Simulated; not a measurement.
# Angle-resolved view of bilayer T-CdCl2, part 4 of 4

Wanted: the bands by layer, the work function or ionisation potential, and valence spectra of bilayer T-CdCl2. Spin–orbit coupling is left out of the bands unless a step names it.

DFT, PBEsol, plane-wave PAW, default files, scalar-relativistic.

So far, gap on the k-mesh (eV): step 2 (relaxation) 3.69; step 3 (bands by layer) 3.69; step 4 (field of 0.05 V/Å) 3.68; step 5 (field of 0.1 V/Å) 3.66; step 6 (field of 0.2 V/Å) 3.56.

## Step 7: Field of 0.3 V/Å

A field of 0.3 V/Å is put across the sheets, as a gate would, with the atoms held; the dipole correction keeps the images out.

Contents of input.yaml:

```yaml
crystal:
  lattice:
    - [3.8500000002, 0.0, 0.0]
    - [-1.9250000001, 3.3341978048, 0.0]
    - [0.0, 0.0, 23.73]
  atoms:
    - { symbol: Cl, position: [0.0, 0.0, 0.675623649] }
    - { symbol: Cd, position: [0.3333333333, 0.6666666667, 0.6163664424] }
    - { symbol: Cl, position: [0.6666666667, 0.3333333333, 0.5578218146] }
    - { symbol: Cl, position: [0.3333333333, 0.6666666667, 0.4421781854] }
    - { symbol: Cd, position: [0.6666666667, 0.3333333333, 0.3836335576] }
    - { symbol: Cl, position: [0.0, 0.0, 0.324376351] }
kpoints:
  mp_grid: { grid: [12, 12, 1] }
  band_path:
    path:
      - [0.3333333333333, 0.3333333333333, 0.0]
      - [0.0, 0.0, 0.0]
      - [0.5, 0.0, 0.0]
      - [0.3333333333333, 0.3333333333333, 0.0]
    npoints: 16
scf:
  occupations: { method: fermi_dirac, width: 0.02 }
  n_extra_bands: 10
hamiltonian:
  xc: pbesol
  pseudopotentials: { kind: paw }
output:
  forces: true
  write_potential: true
  volumetric_format: []
  fatbands: true
efield:
  axis: 3
  dipole_correction: true
  amplitude: 0.3
```

Launch:

```console
> dft run input.yaml --threads 4 --pin off --max-ram 11264MiB --backend cpu --events-out ev --progress --plain --runs-dir out
```

Numbers of over 12 decimals in the logs are rounded to 6 here.

Output:

```text
[...]
Crystal: 6 atoms, lattice volume = 304.614 Å³
Basis set: ecut = 420 eV, 5971 PW (Γ), exchange–correlation on 54×54×320 points (8 copies of the dense FFT grid, shifted against one another)
Bands: 44, of which v1, the nominal top of the filled ones, is band 34 counted from 1 (33 counted from 0)
Symmetry: 6 space group operations
k-points: 19 of 144 (time reversal used)
[...]
SCF iter   1: F=—  HF=-20618.994417 eV  |F-HF|=—  |Δ(HF+E_count)|=         —  Δρ=2.23e-2  dr2=3.37e0  ethr=3.10e-3  p=0.212 e·Å  D=1.26e-1 V/Å  ΔV_dip=-2.98 eV  dr2_dipole=7.82e-3  V_vac-E_F(+/−)=7.37/4.12 eV  ⟨swp⟩=10.2  Hψ=4169  notcnv=0
[...]
SCF iter   8: F=-20617.865533 eV  HF=-20617.865533 eV  |F-HF|=4.92e-8  |Δ(HF+E_count)|=   6.04e-7  Δρ=5.29e-6  dr2=7.21e-8  ethr=1.47e-10  p=0.166 e·Å  D=9.83e-2 V/Å  ΔV_dip=-2.33 eV  dr2_dipole=2.72e-12  V_vac-E_F(+/−)=7.84/3.94 eV  ⟨swp⟩=25.8  Hψ=7639  notcnv=0
SCF 1 converged in 8 iterations: F = -20617.865533 eV  dr2 = 7.21e-8
[...]
SCF converged after 8 iterations
Free energy (F): -20617.865533 eV
[...]
Internal energy: -20617.865533 eV  (E = F + TS)
E sigma→0 (E₀):  -20617.865533 eV
Fermi energy:    -0.254168 eV
Dipole field:    D = 0.098339 V/Å  (p = 0.165545 e·Å, saw-weighted, corrected)
Work function:   not extracted (applied field tilts the vacuum); planar V_es + V_field profile in the machine report
[...]
--- Forces (eV/Å), atoms counted from 1 ---
  atom   1  Cl    -0.00000000     0.00000000    -0.02584142
  atom   2  Cd     0.00000000    -0.00000000     0.21917366
  atom   3  Cl     0.00000000    -0.00000000    -0.05486057
  atom   4  Cl    -0.00000000     0.00000000    -0.09443219
  atom   5  Cd     0.00000000    -0.00000000     0.07886337
  atom   6  Cl     0.00000000    -0.00000000    -0.12292785
  max |Σ_I F_I| component: 2.50e-5 eV/Å
--- Band table (eV; the first three rows and the last of 19) ---
  k-point 0: bands = [... 30 lower, -2.4977, -2.4310, -1.9904, -1.9904, 1.4268, 2.2517, 3.6059, 4.1236, ... 6 higher]
  k-point 1: bands = [... 30 lower, -2.5087, -2.3764, -2.1375, -1.9980, 1.6447, 2.4038, 3.8376, 4.3621, ... 6 higher]
  k-point 2: bands = [... 30 lower, -2.5295, -2.5127, -2.2571, -2.0114, 2.1235, 2.7419, 4.3185, 4.7447, ... 6 higher]
  k-point 18: bands = [... 30 lower, -2.7929, -2.7031, -2.2724, -2.1895, 2.9905, 3.4953, 6.0260, 6.1003, ... 6 higher]
```

The job ended after 24 s (4 threads of Arm Neoverse V1, shared host; peak memory 0.76 GiB).

This step gave:

- free energy: -20617.8655 eV
- Fermi energy: -0.2542 eV
- gap on the k-mesh: 3.417 eV
- gap on the path: 3.417 eV
- least direct gap on the path: 3.417 eV
- dipole of the cell along the normal: 0.166 e*A

The electronic bands at the labelled points (eV, zero at the valence-band maximum; v1 is the highest filled band, c1 the lowest empty one):

```tsv
point	v4	v3	v2	v1	c1
K	-0.80	-0.71	-0.28	-0.20	4.98
halfway	-0.77	-0.72	-0.28	-0.08	4.67
Γ	-0.51	-0.44	0.00	0.00	3.42
halfway	-0.75	-0.56	-0.20	-0.03	4.49
M	-0.73	-0.57	-0.07	-0.03	4.30
halfway	-0.80	-0.70	-0.23	-0.10	4.68
K	-0.80	-0.71	-0.28	-0.20	4.98
```

The two runs compared:

```tsv
quantity	this run	base run	difference
gap on the k-mesh (eV)	3.4172	3.6907	-0.274
```

One result that differs is the gap on the k-mesh, 3.42 eV against 3.69 eV.

## Step 8: Field of 0.4 V/Å

A field of 0.4 V/Å is put across the sheets, as a gate would, with the atoms held; the dipole correction keeps the images out.

input.yaml, as its differences from that of step 7:

```diff
@@ -35,2 +35,2 @@
   dipole_correction: true
-  amplitude: 0.3
+  amplitude: 0.4
```

Output:

```text
[...]
Crystal: 6 atoms, lattice volume = 304.614 Å³
Basis set: ecut = 420 eV, 5971 PW (Γ), exchange–correlation on 54×54×320 points (8 copies of the dense FFT grid, shifted against one another)
Bands: 44, of which v1, the nominal top of the filled ones, is band 34 counted from 1 (33 counted from 0)
Symmetry: 6 space group operations
k-points: 19 of 144 (time reversal used)
[...]
SCF iter   1: F=—  HF=-20619.013261 eV  |F-HF|=—  |Δ(HF+E_count)|=         —  Δρ=2.23e-2  dr2=3.37e0  ethr=3.10e-3  p=0.307 e·Å  D=1.82e-1 V/Å  ΔV_dip=-4.32 eV  dr2_dipole=2.03e-2  V_vac-E_F(+/−)=7.84/3.84 eV  ⟨swp⟩=10.6  Hψ=4351  notcnv=0  defer=1
[...]
SCF iter   8: F=-20617.884849 eV  HF=-20617.884849 eV  |F-HF|=5.60e-8  |Δ(HF+E_count)|=   6.57e-7  Δρ=4.92e-6  dr2=6.04e-8  ethr=1.47e-10  p=0.221 e·Å  D=1.31e-1 V/Å  ΔV_dip=-3.11 eV  dr2_dipole=8.03e-11  V_vac-E_F(+/−)=8.45/3.26 eV  ⟨swp⟩=23.7  Hψ=7706  notcnv=0
SCF 1 converged in 8 iterations: F = -20617.884849 eV  dr2 = 6.04e-8
[...]
SCF converged after 8 iterations
Free energy (F): -20617.884849 eV
[...]
Internal energy: -20617.884849 eV  (E = F + TS)
E sigma→0 (E₀):  -20617.884849 eV
Fermi energy:    -0.243413 eV
Dipole field:    D = 0.131163 V/Å  (p = 0.220800 e·Å, saw-weighted, corrected)
Work function:   not extracted (applied field tilts the vacuum); planar V_es + V_field profile in the machine report
[...]
--- Forces (eV/Å), atoms counted from 1 ---
  atom   1  Cl    -0.00000000     0.00000000    -0.04851616
  atom   2  Cd     0.00000000    -0.00000000     0.26890328
  atom   3  Cl     0.00000000    -0.00000000    -0.08155526
  atom   4  Cl    -0.00000000     0.00000000    -0.11740074
  atom   5  Cd     0.00000000    -0.00000000     0.12837230
  atom   6  Cl     0.00000000     0.00000000    -0.14981025
  max |Σ_I F_I| component: 6.82e-6 eV/Å
--- Band table (eV; the first three rows and the last of 19) ---
  k-point 0: bands = [... 30 lower, -2.5255, -2.3778, -1.9001, -1.9001, 1.3630, 2.3039, 3.5139, 3.9767, ... 6 higher]
  k-point 1: bands = [... 30 lower, -2.5539, -2.3286, -2.0494, -1.9086, 1.5765, 2.4612, 3.7332, 4.0786, ... 6 higher]
  k-point 2: bands = [... 30 lower, -2.5971, -2.4280, -2.2074, -1.9242, 2.0447, 2.8117, 4.1338, 4.4452, ... 6 higher]
  k-point 18: bands = [... 30 lower, -2.8786, -2.7689, -2.1978, -2.1015, 2.9043, 3.5770, 5.9637, 6.0133, ... 6 higher]
```

It took 25 s on 4 threads; peak memory 0.77 GiB; 99 s of CPU time.

Numbers from this step:

- free energy: -20617.8848 eV
- Fermi energy: -0.2434 eV
- gap on the k-mesh: 3.263 eV
- gap on the path: 3.263 eV
- least direct gap on the path: 3.263 eV
- dipole of the cell along the normal: 0.221 e*A

The electronic bands at the labelled points (eV, zero at the valence-band maximum; v1 is the highest filled band, c1 the lowest empty one):

```tsv
point	v4	v3	v2	v1	c1
K	-0.98	-0.87	-0.30	-0.20	4.80
halfway	-0.90	-0.76	-0.29	-0.11	4.50
Γ	-0.62	-0.48	0.00	0.00	3.26
halfway	-0.79	-0.72	-0.24	-0.03	4.31
M	-0.88	-0.74	-0.09	-0.04	4.14
halfway	-0.96	-0.86	-0.24	-0.11	4.51
K	-0.98	-0.87	-0.30	-0.20	4.80
```

Side by side:

```tsv
quantity	this run	base run	difference
gap on the k-mesh (eV)	3.2631	3.6907	-0.428
```

One result that differs is the gap on the k-mesh, 3.26 eV against 3.69 eV.

## Step 9: Summary of results

| Item | Value |
| --- | --- |
| ionisation potential | 7.89 eV |
| electron affinity (Kohn–Sham) | 4.20 eV |

In words: The valence top of bilayer T-CdCl2 lies 7.89 eV below the vacuum and the lowest empty level 4.20 eV. The gap on the path is indirect, from a point between K and Γ to Γ. At 21.2 eV the valence spectrum has its highest listed peaks within 10.8 eV at 0.2 eV (Cl 3p), 1.5 eV (Cl 3p), 2.4 eV (Cl 3p), 3.3 eV (Cl 3p) and 6.1 eV (Cd 4d). At 1486.7 eV the valence spectrum has its highest listed peak within 13 eV at 6.1 eV (Cd 4d). The shell named is the one with most of the intensity, cross sections included, not always the one with most states there. In the main run, from 1486.7 eV towards hard X-rays the Cl 3s share grows by 34 points, as its cross section falls more slowly with photon energy than those of the shells it gains on. With a field of 0.4 V/Å along the normal, the gap moves from 3.69 to 3.26 eV. The in-plane lattice is the parent's, not this functional's own, and band edges are sensitive to such strain. Semilocal functionals put filled localised shells such as Cd 4d too near the top of the filled states. Spin–orbit coupling is left out, which matters for the heavy atoms here. The affinity uses the Kohn–Sham gap, which is too small, so the true affinity is lower and the true ionisation potential usually higher.

[Logs are printed without paths, hosts, clocks, repeated set-up lines and the standing remarks that a program may print on its own settings, such as how far it seeks lower states.]

[Hosts, paths, dates, database ids (printed as entryN), source tags and the programs' standing remarks are cut or masked in the printed files.]

[Maps of the electrostatic potential energy from the program leave out the sawtooth potential of an applied field or a dipole correction, so their vacuum need not be flat; work functions include it.]
